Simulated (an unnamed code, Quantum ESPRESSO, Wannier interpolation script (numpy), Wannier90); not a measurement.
# HgPt: spin Hall conductivity from Wannier functions, part 2 of 3

How well does HgPt turn a charge current into a spin current?

Quantum ESPRESSO and Wannier90; PBE, plane waves, spinors with spin–orbit coupling; Wannier interpolation.

So far. Step 2 (SCF on spinors): The run, held to time reversal, converged; its Fermi energy lies at 21.67 eV on this program's zero.

## 7. Check of the interpolation

Level of this step: PBE plane-wave DFT on spinors with spin-orbit coupling, PseudoDojo norm-conserving fully relativistic potentials; Wannier interpolation (Wannier90).

Before any sum the model is held against the path.

The input, w.win:

```
(the same file with)
geninterp = true
```

On the command line:

```
> OMP_NUM_THREADS=1 postw90.x w > geninterp.out
```

The log of the run:

```text
[excerpt: banners, tables of k-points and intermediate centres left out]
                                    SYSTEM
                                    ------
                              Lattice Vectors (Ang)
                    a_1     2.971000   0.000000   0.000000
                    a_2     0.000000   2.971000   0.000000
                    a_3     0.000000   0.000000   3.825000
                   Unit Cell Volume:      33.76267  (Ang^3)
                        Reciprocal-Space Vectors (Ang^-1)
                    b_1     2.114839   0.000000   0.000000
                    b_2     0.000000   2.114839   0.000000
                    b_3     0.000000   0.000000   1.642663
 *----------------------------------------------------------------------------*
 |   Site       Fractional Coordinate          Cartesian Coordinate (Ang)     |
 +----------------------------------------------------------------------------+
 | hg   1   0.00000   0.00000   0.00000   |    0.00000   0.00000   0.00000    |
 | pt   1   0.50000   0.50000   0.50000   |    1.48550   1.48550   1.91250    |
 *----------------------------------------------------------------------------*
 *-------------------------------- POSTW90 -----------------------------------*
 |  Number of Wannier Functions               :                36             |
 |  Number of electrons per state             :                 1             |
 |  Scissor shift applied to conduction bands :             0.000             |
 |  Number of valence bands                   :       not defined             |
 |  Fermi energy (eV)                         :             0.000             |
 |  Output verbosity (1=low, 5=high)          :                 1             |
 |  Timing Level (1=low, 5=high)              :                 1             |
[... cut ...]
 *----------------------------------------------------------------------------*
 *----------------------------------------------------------------------------*
 *------------------------Generic Band Interpolation--------------------------*
 |  Compute Properties at given k-points      :                 T             |
 |  Calculate band gradients                  :                 F             |
 |  Write data into a single file             :                 T             |
 *----------------------------------------------------------------------------*
 *---------------------------------- K-MESH ----------------------------------*
 +----------------------------------------------------------------------------+
 |                    Distance to Nearest-Neighbour Shells                    |
 |                    ------------------------------------                    |
 |          Shell             Distance (Ang^-1)          Multiplicity         |
 |          -----             -----------------          ------------         |
 +----------------------------------------------------------------------------+
 | The b-vectors are chosen automatically                                     |
 | The following shells are used:                       1,  2                 |
 +----------------------------------------------------------------------------+
 |                        Shell   # Nearest-Neighbours                        |
 |                        -----   --------------------                        |
 |                          1               2                                 |
 |                          2               4                                 |
 +----------------------------------------------------------------------------+
 | Completeness relation is fully satisfied [Eq. (B1), PRB 56, 12847 (1997)]  |
 +----------------------------------------------------------------------------+
 |                  b_k Vectors (Ang^-1) and Weights (Ang^2)                  |
 |                  ----------------------------------------                  |
 |            No.         b_k(x)      b_k(y)      b_k(z)        w_b           |
 |            ---        --------------------------------     --------        |
 +----------------------------------------------------------------------------+
 |                           b_k Directions (Ang^-1)                          |
 |                           -----------------------                          |
 |            No.           x           y           z                         |
 |            ---        --------------------------------                     |
 +----------------------------------------------------------------------------+
 Reading restart information from file w.chk :
 written on   at 20:04:10 ... done
 *---------------------------------------------------------------------------*
 |                      Generic Band Interpolation routines                  |
 *---------------------------------------------------------------------------*
 |                                All done.                                  |
 *---------------------------------------------------------------------------*
 *===========================================================================*
 *===========================================================================*
 All done: postw90 exiting
```

Wannier model against the run's bands. The electronic bands at the labelled points (eV, zero at the Fermi level; # counts the bands kept):

```csv
point,#9,#10,#11,#12,#13,#14,#15,#16
Γ,-1.64,-1.64,-1.46,-1.46,-0.65,-0.65,1.10,1.10
halfway,-2.75,-2.75,-2.04,-2.04,-1.40,-1.40,2.66,2.66
X,-3.50,-3.50,-2.66,-2.66,-1.81,-1.81,0.71,0.71
halfway,-2.75,-2.75,-1.75,-1.75,-1.39,-1.39,0.75,0.75
M,-1.29,-1.29,-0.66,-0.66,-0.36,-0.36,-0.15,-0.15
halfway,-2.56,-2.56,-2.33,-2.33,-1.53,-1.53,4.21,4.21
Γ,-1.64,-1.64,-1.46,-1.46,-0.65,-0.65,1.10,1.10
halfway,-2.58,-2.58,-1.83,-1.83,-1.24,-1.24,-0.96,-0.96
Z,-3.39,-3.39,-2.26,-2.26,-2.03,-2.03,-1.14,-1.14
halfway,-2.68,-2.68,-1.91,-1.91,-1.54,-1.54,-1.26,-1.26
R,-1.89,-1.89,-1.63,-1.63,-1.51,-1.51,-0.90,-0.90
```

The same for DFT:

```csv
point,#9,#10,#11,#12,#13,#14,#15,#16
Γ,-1.64,-1.64,-1.46,-1.46,-0.65,-0.65,1.10,1.10
X,-3.57,-3.57,-2.66,-2.66,-1.81,-1.81,0.67,0.67
M,-1.29,-1.29,-0.67,-0.67,-0.40,-0.40,-0.15,-0.15
Γ,-1.64,-1.64,-1.46,-1.46,-0.65,-0.65,1.10,1.10
Z,-3.39,-3.39,-2.26,-2.26,-2.03,-2.03,-1.14,-1.14
R,-1.89,-1.89,-1.63,-1.63,-1.55,-1.55,-0.90,-0.90
```

Read from the output:

- miss along the path near the Fermi energy, r.m.s.: 0.0202 eV
- miss along the path near the Fermi energy, largest: 0.0515 eV

## 8. Berry-phase sums

Now the model is summed over the zone. Several meshes show the convergence; the finer ones use the symmetry of the state to skip equivalent points.

A script takes Wannier90's subspace and gauge as they are, with no iterations of its own, and reads the exact spin matrices. Pairs of states closer than 0.02 eV are damped in the spin and orbital sums (the key broadening serves the optics alone). Meshes are rounded to multiples of the Wannier mesh, and the results are averaged over the point group, which imposes its zeros and equalities. The key l_leaves_out drops the listed p shells from the orbital operator. 

The input, berry.in:

```
seed = w
model = wannier90
reduce_mesh = true
fermi_energy = 21.67270
temperature = 300
threads = 2
electrons = 22
meshes = 20 20 16  45 45 36  70 70 56
outer_window = 10.66 59.02
frozen_window = 10.66 24.67
l_leaves_out = 2 5  # p shells of the metals
broadening = 0.05
```

On the command line:

```
> python berry.py berry.in
```

The log of the run:

```text
Wannier interpolation of Berry-phase quantities

 bands 74, functions 36, k-points 100 (5 5 4), neighbours 6
 states in the outer window: 64 to 72; frozen: 22 to 24
 subspace: Omega_I = 27.9942 A^2 [...]; least singular value of the projections 1.65e-01; [...]; share on the trial orbitals 0.9931
 total spread 48.1875 A^2
   n      centre (A)                     spread (A^2)
   1    0.0000    0.0000    0.0000     1.7447
   2    0.0000    0.0000    0.0000     1.7447
   3    0.0000    0.0000    0.0000     2.0012
   4    0.0000    0.0000    0.0000     2.0012
   5    0.0000    0.0000    0.0000     1.8984
   6    0.0000    0.0000    0.0000     1.8984
[...]
sums are averaged over 32 operations of the point group (16 with time reversal)
 Fermi level of the model for 22 electrons at 300 K: 21.5482 eV (-124 meV from the typed one)
 model ready after 8 s

 anomalous Hall conductivity at the Fermi level (S/cm)
   mesh            T = 0: yz          zx          xy    |  T: yz          zx          xy       seconds   points summed
   20   20   16          0.0         0.0         0.0  |         0.0         0.0         0.0       8.9      6400
   45   45   36          0.0         0.0         0.0  |         0.0         0.0         0.0      10.6      7500
   70   70   56          0.0         0.0         0.0  |         0.0         0.0         0.0      39.6     28800
 mesh 20 20 16: spin Hall z:xy x:yz y:zx     515.5     666.4     592.0; orbital     720.2     702.1    1027.6; Nernst   0.000   0.000   0.000
 mesh 45 45 36: spin Hall z:xy x:yz y:zx     516.6     681.2     601.6; orbital     719.8     719.0    1031.4; Nernst   0.000   0.000   0.000
 mesh 70 70 56: spin Hall z:xy x:yz y:zx     494.5     679.3     625.3; orbital     721.3     717.1    1051.4; Nernst   0.000   0.000   0.000
 largest part removed by the averaging on the shifted mesh 20 20 16 (noise of model and mesh): ahc 0, shc 30, ohc 25

 at the Fermi level, T = 300 K: states below 22.000, density of states 0.487 /eV a cell
[...]
plasma energies xx yy zz (eV):    5.929    5.929    7.942
[...]
spin Hall conductivity ((hbar/e) S/cm); rows current, columns field
   x         0.0        0.0        0.0
             0.0        0.0      679.3
             0.0     -625.3        0.0
   y         0.0        0.0     -679.3
             0.0        0.0        0.0
           625.3        0.0        0.0
   z         0.0      494.5        0.0
          -494.5        0.0        0.0
             0.0        0.0        0.0
 orbital (atom-centred) Hall conductivity ((hbar/e) S/cm); rows current, columns field
   x         0.0        0.0        0.0
             0.0        0.0      717.1
             0.0    -1051.4        0.0
   y         0.0        0.0     -717.1
             0.0        0.0        0.0
          1051.4        0.0        0.0
   z         0.0      721.3        0.0
          -721.3        0.0        0.0
             0.0        0.0        0.0
[...]
done after 68 s
```

It took 68 s on 2 threads; peak memory 0.45 GiB.

Counting electrons on the dense mesh moves the Fermi energy by -124 meV from the typed one; the mesh and smearing of the self-consistent run and the miss of the model all enter. All sums of the script use the moved value.

The model follows the run's bands within 1.5 eV of the Fermi energy to 20 meV r.m.s. and 52 meV at worst, inside the 50 and 400 meV that were set as limits.

On the meshes from coarse to fine the spin Hall component z:xy at 300 K reads 516, 517 and 494 (hbar/e) S/cm. The last step changes it by about 4 %.

T = 300 K, mesh [70, 70, 56]. Table of spin Hall conductivity by shift of the Fermi energy, zero at the neutral filling; values in (hbar/e) S/cm:

```
shift of the Fermi energy (eV)   z:xy  x:yz  y:zx
                         -1.50  -15.6  1320   778
                         -1.40    109  1591  1077
                         -1.35    188  1683  1206
                         -1.25    367  1763  1432
                         -1.20    433  1721  1457
                         -1.10    530  1550  1388
                         -1.00    633  1378  1289
                         -0.95    674  1311  1241
                         -0.85    710  1198  1142
                         -0.75    695  1102  1028
                         -0.70    671  1059   974
                         -0.60    640   996   886
                         -0.55    634   968   848
                         -0.45    617   905   787
                         -0.35    603   846   736
                         -0.30    590   817   715
                         -0.20    567   770   676
                         -0.10    528   720   646
                         -0.05    513   701   631
                          0.00    494   679   625
                          0.05    480   655   614
                          0.10    499   638   567
                          0.20    507   603   504
                          0.30    485   573   488
                          0.35    479   559   472
                          0.45    457   533   465
                          0.55    443   510   439
                          0.60    432   501   444
                          0.70    415   479   419
                          0.75    407   471   414
                          0.85    384   456   420
                          0.95    362   439   394
                          1.00    350   435   404
                          1.10    328   419   396
                          1.20    312   417   394
                          1.25    301   413   407
                          1.35    288   414   404
                          1.40    288   417   406
                          1.50    278   394   405
```

The orbital current is built from atom-centred L of d and f shells and p of p-block atoms; its size, and at times its sign, hang on that choice and on the model.

T = 300 K, mesh [70, 70, 56]. Table of orbital Hall conductivity by shift of the Fermi energy, zero at the neutral filling; values in (hbar/e) S/cm:

```
shift of the Fermi energy (eV)  z:xy  x:yz  y:zx
                         -1.50  1127  2020  1608
                         -1.35   792  1156  1729
                         -1.20   714   741  1613
                         -1.05   752   598  1402
                         -0.95   776   586  1264
                         -0.80   762   634  1102
                         -0.65   698   679  1008
                         -0.50   699   714   970
                         -0.35   706   723   954
                         -0.20   710   724   971
                         -0.05   718   719  1028
                          0.00   721   717  1051
                          0.05   724   714  1067
                          0.20   737   707  1051
                          0.35   746   700  1079
                          0.50   754   693  1096
                          0.65   758   685  1101
                          0.80   750   676  1079
                          0.95   712   665   988
                          1.05   689   655   932
                          1.20   668   631   863
                          1.35   658   577   807
                          1.50   646   472   760
```

(Continued in part 3 of 3.)

[Logs and program files are shortened in this print: banners, set-up blocks, solver, clock and traceback lines can be left out without a mark of their own.]

[Logs are printed without paths, hosts, clocks, repeated set-up lines and the standing remarks that a program may print on its own settings, such as how far it seeks lower states.]

[Hosts, paths, dates, database ids (printed as entryN), source tags and the programs' standing remarks are cut or masked in the printed files.]

[Where a cell is said to come from a database of computed structures, the database is the Materials Project.]

[Lattice constants of own cells that a recipe calls measured were typed without a cited source.]

[This study's Quantum ESPRESSO runs used version 7.5.]
